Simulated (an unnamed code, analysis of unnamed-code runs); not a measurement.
# Calculated records

## Moving an added electron between Fe sites in FeSO4 (Pnma)

The cell holds 48 atoms: 8 Fe, 8 S and 32 O. Cell: a = 8.311 Å, b = 9.988 Å, c = 11.058 Å, α = 46.2°, β = 60.1°, γ = 73.7°. It derives from FeSO4 (space group Pnma). Nearest the centre at fractional (0.250, 0.250, 0.750): O43 at 1.39 Å, O35 at 1.41 Å, S13 at 2.30 Å, S9 at 2.33 Å, Fe7 at 2.40 Å, Fe8 at 2.42 Å, O21 at 2.45 Å, O17 at 2.48 Å. The cell carries charge −1.

```yaml
method: plane-wave PAW DFT, PBEsol+U; relaxation of all atoms of a supercell at fixed charge in a uniform background (and 3 further levels or steps)
program: the unnamed code and analysis of the unnamed code runs 0.2.0
settings_of_one_run: cutoff 420 eV, 1×1×1 k-mesh, smearing width 0.01 eV, sites (7, 6), host order antiferromagnetic in the unit cell, high spin, cell from the host's, relaxed in a run of its own, Hubbard terms Fe d U_eff 5 eV
cost: 14 runs, 7.9 min in all on 8 threads of Arm Neoverse V1, shared host (the runs of this entry)
notes: The cell carries charge −1 in a uniform background. The run is spin-polarised, with a total moment of 1.00 μB a cell (absolute 30.44). One k-point samples the zone, so gaps and level spacings can miss the band edges. A straight line need not be the lowest path, so the true barrier at this U can be lower, or higher if the ends can still break their symmetry. The magnetic order was assumed and need not be the ground state. The total moment is locked, so a carrier of the other spin direction was not tried. What this leaves open: sampling at the zone centre alone can move energies of charged and open-shell states by tenths of an eV or more in cells of this size; the images are only 8.3 Å apart; gap and trapping depend on the U chosen (Fe d 5.0 eV).
barrier_forward: 0.17 eV
barrier_backward: 0.17 eV
distance_of_the_two_sites_without_the_carrier: 4.82 Å
carrier_at_the_midpoint: on one site
```

On this line the electron must cross 0.17 eV to hop 4.82 Å; both ends have the same energy within 0.005 eV. At the midpoint the lowest state found keeps the carrier on one site.

[Logs are printed without paths, hosts, clocks, repeated set-up lines and the standing remarks that a program may print on its own settings, such as how far it seeks lower states.]

[Hosts, paths, dates, database ids (printed as entryN), source tags and the programs' standing remarks are cut or masked in the printed files.]
